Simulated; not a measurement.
# The substitutional impurity W_Al in Al2O3 (R-3c) at charge −1

How does the lattice of Al2O3 (R-3c) respond to W_Al at charge −1, and which states lie at the filling edge? The model is a cell of 80 host atoms with 1 Al taken out and 1 W put in.

Program: an electronic-structure code. Level of theory: plane-wave PAW DFT, PBEsol; relaxation and single points of a defect supercell at fixed charge in a uniform background. Results are calculated unless marked as measured.

## Step 1: The structure

The cell holds 80 atoms: 31 Al, 1 W and 48 O. Its edges and angles: a = 10.278 Å, b = 10.278 Å, c = 10.278 Å, α = 55.3°, β = 55.3°, γ = 55.3°. It derives from Al2O3 (space group R-3c). Nearest the centre at fractional (0.426, 0.426, 0.426): W2 at 0.00 Å, O49 at 1.86 Å, O20 at 1.86 Å, O26 at 1.86 Å, O47 at 1.97 Å, O25 at 1.97 Å, O18 at 1.97 Å, Al1 at 2.66 Å. The cell carries charge −1.

The host's dielectric constants go in as inputs: (3.29, 3.29, 3.26) for the electrons alone, (9.66, 9.66, 11.75) with the ions, from a response run on this crystal (DFPT, PBEsol) at that run's own cell.

The cell's shortest repeat is 9.5 Å.

Spin is on, and the cell's moment is fixed at 2 μB.

## Step 2: Geometry, PBEsol

Random displacements of about 0.05 Å break the site symmetry at the start, so that the relaxation can reach a distorted minimum if there is one. Forces are taken at one point at (¼, ¼, ¼). The cell holds 1 electron more than the neutral one, with a uniform background that keeps it neutral on the whole. The moment is locked at 2 μB to get this spin state; other moments, where tried, are runs of their own.

File qm1_M2.relax/input.yaml:

```yaml
crystal:
  lattice:
    - [4.77330533, 2.75586912, 8.67524507]
    - [-4.77330533, 2.75586912, 8.67524507]
    - [0.0, -5.51173823, 8.67524507]
  atoms:
    - { symbol: Al, position: [0.3239766, 0.3239766, 0.3239766] }
    - { symbol: W, position: [0.4260234, 0.4260234, 0.4260234], spin: 2.0 }
    - { symbol: Al, position: [0.0739766, 0.0739766, 0.0739766] }
    - { symbol: Al, position: [0.1760234, 0.1760234, 0.1760234] }
    - { symbol: O, position: [0.22208415, 0.02791585, 0.375] }
    - { symbol: O, position: [0.47208415, 0.125, 0.27791585] }
    - { symbol: O, position: [0.02791585, 0.375, 0.22208415] }
    - { symbol: O, position: [0.375, 0.22208415, 0.02791585] }
    - { symbol: O, position: [0.125, 0.27791585, 0.47208415] }
    - { symbol: O, position: [0.27791585, 0.47208415, 0.125] }
    - { symbol: Al, position: [0.3239766, 0.3239766, 0.8239766] }
    - { symbol: Al, position: [0.4260234, 0.4260234, 0.9260234] }
    - { symbol: Al, position: [0.0739766, 0.0739766, 0.5739766] }
    - { symbol: Al, position: [0.1760234, 0.1760234, 0.6760234] }
    - { symbol: O, position: [0.22208415, 0.02791585, 0.875] }
    - { symbol: O, position: [0.47208415, 0.125, 0.77791585] }
    - { symbol: O, position: [0.02791585, 0.375, 0.72208415] }
    - { symbol: O, position: [0.375, 0.22208415, 0.52791585] }
    - { symbol: O, position: [0.125, 0.27791585, 0.97208415] }
    - { symbol: O, position: [0.27791585, 0.47208415, 0.625] }
    - { symbol: Al, position: [0.3239766, 0.8239766, 0.3239766] }
    - { symbol: Al, position: [0.4260234, 0.9260234, 0.4260234] }
    - { symbol: Al, position: [0.0739766, 0.5739766, 0.0739766] }
    - { symbol: Al, position: [0.1760234, 0.6760234, 0.1760234] }
    - { symbol: O, position: [0.22208415, 0.52791585, 0.375] }
    - { symbol: O, position: [0.47208415, 0.625, 0.27791585] }
    - { symbol: O, position: [0.02791585, 0.875, 0.22208415] }
    - { symbol: O, position: [0.375, 0.72208415, 0.02791585] }
    - { symbol: O, position: [0.125, 0.77791585, 0.47208415] }
    - { symbol: O, position: [0.27791585, 0.97208415, 0.125] }
    - { symbol: Al, position: [0.3239766, 0.8239766, 0.8239766] }
    - { symbol: Al, position: [0.4260234, 0.9260234, 0.9260234] }
    - { symbol: Al, position: [0.0739766, 0.5739766, 0.5739766] }
    - { symbol: Al, position: [0.1760234, 0.6760234, 0.6760234] }
    - { symbol: O, position: [0.22208415, 0.52791585, 0.875] }
    - { symbol: O, position: [0.47208415, 0.625, 0.77791585] }
    - { symbol: O, position: [0.02791585, 0.875, 0.72208415] }
    - { symbol: O, position: [0.375, 0.72208415, 0.52791585] }
    - { symbol: O, position: [0.125, 0.77791585, 0.97208415] }
    - { symbol: O, position: [0.27791585, 0.97208415, 0.625] }
    - { symbol: Al, position: [0.8239766, 0.3239766, 0.3239766] }
    - { symbol: Al, position: [0.9260234, 0.4260234, 0.4260234] }
    - { symbol: Al, position: [0.5739766, 0.0739766, 0.0739766] }
    - { symbol: Al, position: [0.6760234, 0.1760234, 0.1760234] }
    - { symbol: O, position: [0.72208415, 0.02791585, 0.375] }
    - { symbol: O, position: [0.97208415, 0.125, 0.27791585] }
    - { symbol: O, position: [0.52791585, 0.375, 0.22208415] }
    - { symbol: O, position: [0.875, 0.22208415, 0.02791585] }
    - { symbol: O, position: [0.625, 0.27791585, 0.47208415] }
    - { symbol: O, position: [0.77791585, 0.47208415, 0.125] }
    - { symbol: Al, position: [0.8239766, 0.3239766, 0.8239766] }
    - { symbol: Al, position: [0.9260234, 0.4260234, 0.9260234] }
    - { symbol: Al, position: [0.5739766, 0.0739766, 0.5739766] }
    - { symbol: Al, position: [0.6760234, 0.1760234, 0.6760234] }
    - { symbol: O, position: [0.72208415, 0.02791585, 0.875] }
    - { symbol: O, position: [0.97208415, 0.125, 0.77791585] }
    - { symbol: O, position: [0.52791585, 0.375, 0.72208415] }
    - { symbol: O, position: [0.875, 0.22208415, 0.52791585] }
    - { symbol: O, position: [0.625, 0.27791585, 0.97208415] }
    - { symbol: O, position: [0.77791585, 0.47208415, 0.625] }
    - { symbol: Al, position: [0.8239766, 0.8239766, 0.3239766] }
    - { symbol: Al, position: [0.9260234, 0.9260234, 0.4260234] }
    - { symbol: Al, position: [0.5739766, 0.5739766, 0.0739766] }
    - { symbol: Al, position: [0.6760234, 0.6760234, 0.1760234] }
    - { symbol: O, position: [0.72208415, 0.52791585, 0.375] }
    - { symbol: O, position: [0.97208415, 0.625, 0.27791585] }
    - { symbol: O, position: [0.52791585, 0.875, 0.22208415] }
    - { symbol: O, position: [0.875, 0.72208415, 0.02791585] }
    - { symbol: O, position: [0.625, 0.77791585, 0.47208415] }
    - { symbol: O, position: [0.77791585, 0.97208415, 0.125] }
    - { symbol: Al, position: [0.8239766, 0.8239766, 0.8239766] }
    - { symbol: Al, position: [0.9260234, 0.9260234, 0.9260234] }
    - { symbol: Al, position: [0.5739766, 0.5739766, 0.5739766] }
    - { symbol: Al, position: [0.6760234, 0.6760234, 0.6760234] }
    - { symbol: O, position: [0.72208415, 0.52791585, 0.875] }
    - { symbol: O, position: [0.97208415, 0.625, 0.77791585] }
    - { symbol: O, position: [0.52791585, 0.875, 0.72208415] }
    - { symbol: O, position: [0.875, 0.72208415, 0.52791585] }
    - { symbol: O, position: [0.625, 0.77791585, 0.97208415] }
    - { symbol: O, position: [0.77791585, 0.97208415, 0.625] }
  host:
    repeats: [2, 2, 2]
    atoms:
      - { symbol: Al, position: [0.6479532, 0.6479532, 0.6479532] }
      - { symbol: Al, position: [0.8520468, 0.8520468, 0.8520468] }
      # ... 8 more atoms of the perfect host
total_charge: -1
basis:
  ecutwfc: 420
  xc_grid: 2
hamiltonian:
  xc: pbesol
  pseudopotentials: { kind: paw, paw: { folder: soft_1 }, xc_functional: pbe }
kpoints:
  mp_grid: { grid: [1, 1, 1], shift: [0.25, 0.25, 0.25] }
magnetization:
  spin_polarized: true
  initial_magnetization: 2
  spin_locking: { lock_magnetization: hard }
scf:
  occupations: { method: fixed }
  max_iter: 60
output:
  forces: true
  charged_corrections:
    epsilon: [3.29, 3.29, 3.26]
    static_epsilon: [9.66, 9.66, 11.75]
    defect_position: [0.426023, 0.426023, 0.426023]
relax:
  f_tol: 0.02
  max_steps: 80
  random_displacement: { amplitude: 0.05, seed: 4983 }
checkpoint:
  write: "../qm1_M2.relax.run"
  compress: false
  write_wavefunctions: true
  write_every: 100000
```

Command:

```
$ dft run input.yaml --threads 4 --pin off --max-ram 15073MiB --backend cpu --events-out ev --progress --plain --runs-dir out
```

Numbers of over 12 decimals in the logs are rounded to 6 here.

The program printed:

```text
[... repeated set-up lines and file paths are left out, and long positions are rounded to six places ...]
Engine: dft, aarch64-unknown-linux-gnu
Pseudopotentials: kind: paw
Pseudopotential: Al, paw, valence charge 3, recommended cutoff 420 eV (normal), soft_1/Al.paw
Pseudopotential: W, paw, valence charge 14, recommended cutoff 420 eV (normal), soft_1/W.paw
Pseudopotential: O, paw, valence charge 6, recommended cutoff 420 eV (normal), soft_1/O.paw
Functional definition: PBEsol
  exchange = pbesol_x
  correlation = pbesol_c
Crystal: 80 atoms, lattice volume = 684.717 Å³
Basis set: ecut = 420 eV, 13355 PW (Γ), exchange–correlation on 144×144×144 points (8 copies of the dense FFT grid, shifted against one another)
Bands: 279, of which v1, the nominal top of the filled ones, is band 198 counted from 1 (197 counted from 0)
Symmetry: 1 space group operations
k-points: 1
Non-local potential: Al, projectors of the file, l = 0: 2, l = 1: 2, l = 2: 1
Non-local potential: W, projectors of the file, l = 0: 3, l = 1: 2, l = 2: 2, l = 3: 1
Non-local potential: O, projectors of the file, l = 0: 2, l = 1: 2, l = 2: 1
PAW form: soft (Blöchl's): semilocal exchange-correlation on the pseudo side does not see the compensation charge
PAW frozen core: Al, regenerated for the run's functional, and the local potential with it (the file was generated under x = pbe(κ = 0.804, μ = 0.219515), c = pbe(β = 0.066725))
PAW frozen core: W, regenerated for the run's functional, and the local potential with it (the file was generated under x = pbe(κ = 0.804, μ = 0.219515), c = pbe(β = 0.066725))
PAW frozen core: O, regenerated for the run's functional, and the local potential with it (the file was generated under x = pbe(κ = 0.804, μ = 0.219515), c = pbe(β = 0.066725))
PAW one-centre angular grid: Al, 110 points (default); XC on 64 Gauss nodes
PAW one-centre angular grid: W, 590 points (default); XC on 64 Gauss nodes
PAW one-centre angular grid: O, 110 points (default); XC on 64 Gauss nodes
Initial density: superposition of atomic densities (chi_scale 0.1, normalization cell, long waves kept (reshape's long-wave potential 0.06 eV rms))
Starting moments: Σ|m| = 2 μB on 1 of 80 sites
Initial wavefunctions: pseudopotential atomic-orbital guess
Functional: x = pbesol(κ = 0.804, μ = 0.123457), c = pbesol(β = 0.046)
SCF iter   1: F=—  HF=-53562.684409 eV  |F-HF|=—  |Δ(HF+E_count)|=         —  Δρ=5.80e-2 (↑5.73e-2 ↓5.80e-2)  dr2=8.72e1  dr2_m=6.49e-1  M=2.000 μB ∫|m|=2.039 μB  β_m=0.30  ethr=3.10e-3  ⟨swp⟩=5.0  Hψ=1675  notcnv=0  defer=156
preconditioner: auto → Resta (q_TF=auto, 2.490 Å⁻¹)  ε∞=3.4  [insulator: Δε(μ)=0.057 eV  Ē_g=18.148 eV  n_scr=174 (ndim 8)  ℏωp=28.0 eV  f_vac=0.000  ε∞_Penn≈3.4]
spin=Collinear: Resta preconditioning applied to the charge; magnetization (m = ρ↑ − ρ↓) channel mixes plain (no charge-response kernel on spin).
SCF iter   2: F=—  HF=-53544.964572 eV  |F-HF|=—  |Δ(HF+E_count)|=    1.77e1  Δρ=2.92e-2 (↑2.89e-2 ↓2.92e-2)  dr2=2.18e1  dr2_m=3.58e-1  M=2.000 μB ∫|m|=3.465 μB  β_m=0.43  ethr=3.10e-3  ⟨swp⟩=2.5  Hψ=940  notcnv=0  defer=156
SCF iter   3: F=—  HF=-53539.918323 eV  |F-HF|=—  |Δ(HF+E_count)|=    5.05e0  Δρ=1.93e-2 (↑1.35e-2 ↓1.93e-2)  dr2=6.96e0  dr2_m=2.39e-1  M=2.000 μB ∫|m|=2.119 μB  β_m=0.44  ethr=3.10e-3  ⟨swp⟩=2.0  Hψ=795  notcnv=0  defer=157
SCF iter   4: F=—  HF=-53539.322131 eV  |F-HF|=—  |Δ(HF+E_count)|=   5.96e-1  Δρ=8.67e-3 (↑8.34e-3 ↓8.67e-3)  dr2=1.21e0  dr2_m=4.50e-2  M=2.000 μB ∫|m|=3.524 μB  β_m=0.55  ethr=1.76e-3  ⟨swp⟩=2.5  Hψ=589  notcnv=0  defer=156
SCF iter   5: F=—  HF=-53539.187649 eV  |F-HF|=—  |Δ(HF+E_count)|=   1.34e-1  Δρ=3.42e-3 (↑1.65e-3 ↓3.42e-3)  dr2=2.21e-1  dr2_m=1.54e-2  M=2.000 μB ∫|m|=3.570 μB  β_m=0.64  ethr=3.06e-4  ⟨swp⟩=2.0  Hψ=494  notcnv=0  defer=158
SCF iter   6: F=—  HF=-53539.172153 eV  |F-HF|=—  |Δ(HF+E_count)|=   1.55e-2  Δρ=2.15e-3 (↑3.49e-4 ↓2.15e-3)  dr2=7.67e-2  dr2_m=7.70e-3  M=2.000 μB ∫|m|=3.592 μB  β_m=0.82  ethr=5.58e-5  ⟨swp⟩=2.5  Hψ=417  notcnv=0  defer=158
SCF iter   7: F=—  HF=-53539.165241 eV  |F-HF|=—  |Δ(HF+E_count)|=   6.91e-3  Δρ=1.10e-3 (↑2.02e-4 ↓1.10e-3)  dr2=2.04e-2  dr2_m=1.90e-3  M=2.000 μB ∫|m|=3.599 μB  β_m=0.87  ethr=1.94e-5  ⟨swp⟩=3.0  Hψ=887  notcnv=0  defer=158
SCF iter   8: F=—  HF=-53539.163120 eV  |F-HF|=—  |Δ(HF+E_count)|=   2.12e-3  Δρ=5.29e-4 (↑1.08e-4 ↓5.29e-4)  dr2=4.52e-3  dr2_m=4.22e-4  M=2.000 μB ∫|m|=3.600 μB  β_m=0.90  ethr=5.16e-6  ⟨swp⟩=3.0  Hψ=809  notcnv=0  defer=158
SCF iter   9: F=—  HF=-53539.163177 eV  |F-HF|=—  |Δ(HF+E_count)|=   5.69e-5  Δρ=2.35e-4 (↑4.90e-5 ↓2.35e-4)  dr2=9.13e-4  dr2_m=8.50e-5  M=2.000 μB ∫|m|=3.599 μB  β_m=0.95  ethr=1.14e-6  ⟨swp⟩=2.5  Hψ=955  notcnv=0  defer=158
SCF iter  10: F=—  HF=-53539.163083 eV  |F-HF|=—  |Δ(HF+E_count)|=   9.35e-5  Δρ=6.16e-5 (↑3.46e-5 ↓6.16e-5)  dr2=6.66e-5  dr2_m=4.32e-6  M=2.000 μB ∫|m|=3.598 μB  β_m=0.85  ethr=2.31e-7  ⟨swp⟩=2.5  Hψ=808  notcnv=0  defer=158
SCF iter  11: F=-53539.163074 eV  HF=-53539.163075 eV  |F-HF|=7.98e-7  |Δ(HF+E_count)|=   8.21e-6  Δρ=1.19e-5 (↑8.68e-6 ↓1.19e-5)  dr2=2.01e-6  dr2_m=1.10e-7  M=2.000 μB ∫|m|=3.598 μB  ethr=2.53e-9  ⟨swp⟩=3.0  Hψ=1682  notcnv=0
SCF 1 converged in 11 iterations: F = -53539.163074 eV  dr2 = 2.01e-6
  greatest PAW one-centre occupation: 1.000 electrons in one spin orbital (limit 2), on the W atom at site 1 (counted from 0), in its partial waves of l = 1
relax step   1: F+E_penalty+E_count = -53539.16307420 eV  Δ(F+E_penalty+E_count) = +0.000e0 eV  max|allowed force component| = 4.688e0 eV/Å  Δτ_max = 0.0000 Å  (11 SCF iters, dr2 threshold 1.00e-5 eV, accepted)
[... the SCF cycles and remarks between the steps are left out from here to the last step ...]
relax step   2: F+E_penalty+E_count = -53541.88294096 eV  Δ(F+E_penalty+E_count) = -2.720e0 eV  max|allowed force component| = 1.677e0 eV/Å  Δτ_max = 0.1166 Å  (9 SCF iters, dr2 threshold 1.00e-4 eV, accepted)
relax step   3: F+E_penalty+E_count = -53543.33569831 eV  Δ(F+E_penalty+E_count) = -1.453e0 eV  max|allowed force component| = 6.143e-1 eV/Å  Δτ_max = 0.1085 Å  (6 SCF iters, dr2 threshold 1.00e-4 eV, accepted)
relax step   4: F+E_penalty+E_count = -53543.44059041 eV  Δ(F+E_penalty+E_count) = -1.049e-1 eV  max|allowed force component| = 3.599e-1 eV/Å  Δτ_max = 0.0435 Å  (5 SCF iters, dr2 threshold 4.83e-5 eV, accepted)
relax step   5: F+E_penalty+E_count = -53543.48035364 eV  Δ(F+E_penalty+E_count) = -3.976e-2 eV  max|allowed force component| = 2.758e-1 eV/Å  Δτ_max = 0.0630 Å  (6 SCF iters, dr2 threshold 1.74e-5 eV, accepted)
relax step   6: F+E_penalty+E_count = -53543.50184047 eV  Δ(F+E_penalty+E_count) = -2.149e-2 eV  max|allowed force component| = 2.082e-1 eV/Å  Δτ_max = 0.0425 Å  (5 SCF iters, dr2 threshold 2.61e-5 eV, accepted)
relax step   7: F+E_penalty+E_count = -53543.50640802 eV  Δ(F+E_penalty+E_count) = -4.568e-3 eV  max|allowed force component| = 2.992e-2 eV/Å  Δτ_max = 0.0120 Å  (4 SCF iters, dr2 threshold 2.47e-5 eV, accepted)
relax step   8: F+E_penalty+E_count = -53543.50641117 eV  Δ(F+E_penalty+E_count) = -3.151e-6 eV  max|allowed force component| = 3.029e-2 eV/Å  Δτ_max = 0.0000 Å  (4 SCF iters, accepted)
SCF iter   1: F=—  HF=-53543.506555 eV  |F-HF|=—  |Δ(HF+E_count)|=         —  Δρ=2.56e-4 (↑2.56e-4 ↓2.14e-4)  dr2=1.22e-3  dr2_m=7.65e-5  M=2.000 μB ∫|m|=2.153 μB  β_m=0.30  ethr=2.55e-6  ⟨swp⟩=4.5  Hψ=1001  notcnv=0  defer=158
SCF iter   2: F=—  HF=-53543.506393 eV  |F-HF|=—  |Δ(HF+E_count)|=   1.63e-4  Δρ=1.73e-4 (↑1.73e-4 ↓1.40e-4)  dr2=4.13e-4  dr2_m=3.92e-5  M=2.000 μB ∫|m|=2.153 μB  β_m=0.51  ethr=3.08e-7  ⟨swp⟩=2.0  Hψ=578  notcnv=0  defer=156
SCF iter   3: F=—  HF=-53543.506321 eV  |F-HF|=—  |Δ(HF+E_count)|=   7.14e-5  Δρ=4.83e-5 (↑4.83e-5 ↓3.93e-5)  dr2=3.01e-5  dr2_m=3.03e-6  M=2.000 μB ∫|m|=2.153 μB  β_m=0.58  ethr=1.04e-7  ⟨swp⟩=2.5  Hψ=800  notcnv=0  defer=152
SCF iter   4: F=—  HF=-53543.506801 eV  |F-HF|=—  |Δ(HF+E_count)|=   4.80e-4  Δρ=1.08e-5 (↑1.07e-5 ↓1.08e-5)  dr2=2.07e-6  dr2_m=5.03e-8  M=2.000 μB ∫|m|=2.153 μB  β_m=0.62  ethr=7.60e-9  ⟨swp⟩=2.0  Hψ=802  notcnv=0  defer=152
SCF iter   5: F=—  HF=-53543.506801 eV  |F-HF|=—  |Δ(HF+E_count)|=   2.23e-7  Δρ=3.49e-6 (↑3.49e-6 ↓3.34e-6)  dr2=2.11e-7  dr2_m=4.29e-9  M=2.000 μB ∫|m|=2.153 μB  β_m=0.74  ethr=5.24e-10  ⟨swp⟩=2.0  Hψ=750  notcnv=0  defer=152
SCF iter   6: F=-53543.506801 eV  HF=-53543.506801 eV  |F-HF|=7.95e-9  |Δ(HF+E_count)|=   5.62e-9  Δρ=1.04e-6 (↑1.04e-6 ↓1.01e-6)  dr2=1.85e-8  dr2_m=5.24e-10  M=2.000 μB ∫|m|=2.153 μB  ethr=2.53e-11  ⟨swp⟩=4.0  Hψ=1360  notcnv=0
SCF 9 converged in 6 iterations: F = -53543.506801 eV  dr2 = 1.85e-8
relax step   9: F+E_penalty+E_count = -53543.50680095 eV  Δ(F+E_penalty+E_count) = -3.898e-4 eV  max|allowed force component| = 1.728e-2 eV/Å  Δτ_max = 0.0062 Å  (6 SCF iters, accepted)
NSCF: frozen V_eff on 1 k-points
the band table was solved once a step of the walk had ended and its energy, with any forces and stress, was formed, with the checks that follow a solve (2876 applications of the Hamiltonian). They found nothing against the state; [...]
SCF converged after 6 iterations
Stability checked in part: among states of this total moment the steps that led to this state did not find it unstable. No probe was made; neither looks for a lower state of another moment (fixed_total_moment; see scf.lower_state_search)
Magnetization: 2.0000 μB (199.0000 up, 197.0000 down)
Absolute magnetization: 2.1625 μB (∫|ρ↑−ρ↓|, with the PAW one-centre terms)
Spin contamination: 0.0146 ħ² per cell (⟨S²⟩ above its minimum at these occupations)
Per-site moments (μB) at R_I (Å): [(-0.00794834, 0.766725), (0.891405, 0.865829), (-0.000161382, 0.761492), [... 77 left out ...]
Free energy (F): -53543.506801 eV
Harris-Foulkes:  -53543.506801 eV  (|F-HF|=7.95e-9)
Internal energy: -53543.506801 eV  (E = F + TS)
E sigma→0 (E₀):  -53543.506801 eV
Fermi energy:    13.017775 (↑ 12.576991, ↓ 13.017775) eV
--- Per-component energies (eV) ---
  E_band       = 339.579212
  E_kinetic    = 9527.050178
  E_local      = -16760.794084  (includes V_loc(G=0)·N_el)
  E_nonlocal   = 2805.294202
  E_hartree    = 6396.718147
  E_xc         = -4920.775272
  E_vxc        = -5631.925107  (∫ρ·V_xc dr)
  E_paw        = -30179.817184  (= ΣΔE_a)
  E_vpaw       = -2393.513258  (= ΣTr[D̂ρ^β])
  E_aug_tail   = 0.038216  (compensation charges beyond the density's cutoff)
  E_ewald      = -20413.729992
  E_core_change = 2.508989  (= ΣΔE_core)
  E_smearing   = -0.000000  (= −TS)
  E_closure    = -0.000000  (closes the sum)
  E_deformation_potential = -18.899286  (in the stress; not in F)
  Σ components = -53543.506801   (vs F -53543.506801, Δ=0.00e0)
--- Forces (eV/Å), atoms counted from 1 ---
  atom   1  Al     0.00362340    -0.00290858    -0.01728462
  atom   2  W      0.00564792    -0.00543881     0.00518911
  [... 15 atoms left out ...]
  atom  18  O     -0.00345520     0.00629892    -0.00128780
  [... 1 atom left out ...]
  atom  20  O     -0.00391653     0.00023265     0.00244859
  [... 4 atoms left out ...]
  atom  25  O      0.00377591     0.00480411     0.00617221
  atom  26  O     -0.00225709    -0.00493045    -0.00603838
  [... 20 atoms left out ...]
  atom  47  O     -0.00490387    -0.00280457     0.00519268
  [... 1 atom left out ...]
  atom  49  O     -0.00062088     0.00733381     0.00350860
  [... 3 atoms left out ...]
  atom  53  Al    -0.00058155    -0.00091144    -0.00298207
  [... 9 atoms left out ...]
  atom  63  Al     0.00239599     0.00532983    -0.00324759
  [... 17 atoms left out ...]
  max |Σ_I F_I| component: 3.56e-5 eV/Å
--- Charged-cell corrections in eV (Makov–Payne, q = -1.000 e, ε = [9.660, 9.660, 11.750]) ---
  F (periodic)     = -53543.506801  (uncorrected; the corrections below are reported, never added to it)
  E_corr1          = +0.228800  (monopole, q²α_M/2ε̄L, of the cell on which ε is isotropic)
  F Makov-Payne    = -53543.278001  (F + E_corr1; no measured alignment; for a localised charge, not one spread in a band: unchecked)
  no potential alignment in this run, which stands beside a crystal: run the host's input off dft write-host-input, and read the two finished runs by dft place-levels (neither reads a slab, a wire or a sheet, whose cell leaves a vacuum)
--- Band table (eV) ---
  k-point 0 ↑: bands = ["-61.4709", "-26.2796", "-26.2791", "-25.6222", [... 271 left out ...] "20.8640", "20.8752", "20.9516", "20.9733"]
  k-point 0 ↓: bands = ["-60.7924", "-25.2506", "-25.2502", "-24.9585", [... 271 left out ...] "20.8949", "20.9130", "20.9644", "20.9799"]
--- Relaxed structure (9 steps of the walk, 9 accepted, 0 SCFs on fresh bases) ---
  F+E_penalty+E_count = -53543.50680095 eV   max|allowed force component| = 1.728e-2 eV/Å
  atoms:
    - { symbol: Al, position: [0.324120, 0.324712, 0.324192] }
    - { symbol: W, position: [0.419068, 0.419625, 0.419108] }
    [... 15 atoms left out ...]
    - { symbol: O, position: [0.376422, 0.190059, 0.553048] }
    [... 1 atom left out ...]
    - { symbol: O, position: [0.260324, 0.475081, 0.641828] }
    [... 4 atoms left out ...]
    - { symbol: O, position: [0.189438, 0.553295, 0.376561] }
    - { symbol: O, position: [0.474684, 0.642294, 0.260338] }
    [... 20 atoms left out ...]
    - { symbol: O, position: [0.552892, 0.376946, 0.189544] }
    [... 1 atom left out ...]
    - { symbol: O, position: [0.641703, 0.260783, 0.474747] }
    [... 3 atoms left out ...]
    - { symbol: Al, position: [0.578222, 0.067691, 0.578036] }
    [... 9 atoms left out ...]
    - { symbol: Al, position: [0.577927, 0.578726, 0.067297] }
    [... 17 atoms left out ...]
```

It took 2.6 min on 4 threads of Arm Neoverse V1, shared host; peak memory 2.4 GiB.

(Continued in part 2 of 2.)

[Logs are printed without paths, hosts, clocks, repeated set-up lines and the standing remarks that a program may print on its own settings, such as how far it seeks lower states.]

[Hosts, paths, dates, database ids (printed as entryN), source tags and the programs' standing remarks are cut or masked in the printed files.]

[A defect's name tells the site on which it was built; relaxed atoms can leave that site.]

[For some hosts the program warned that the k-mesh of the response run may be too coarse for force constants and the static dielectric constant; such warnings are not shown here.]
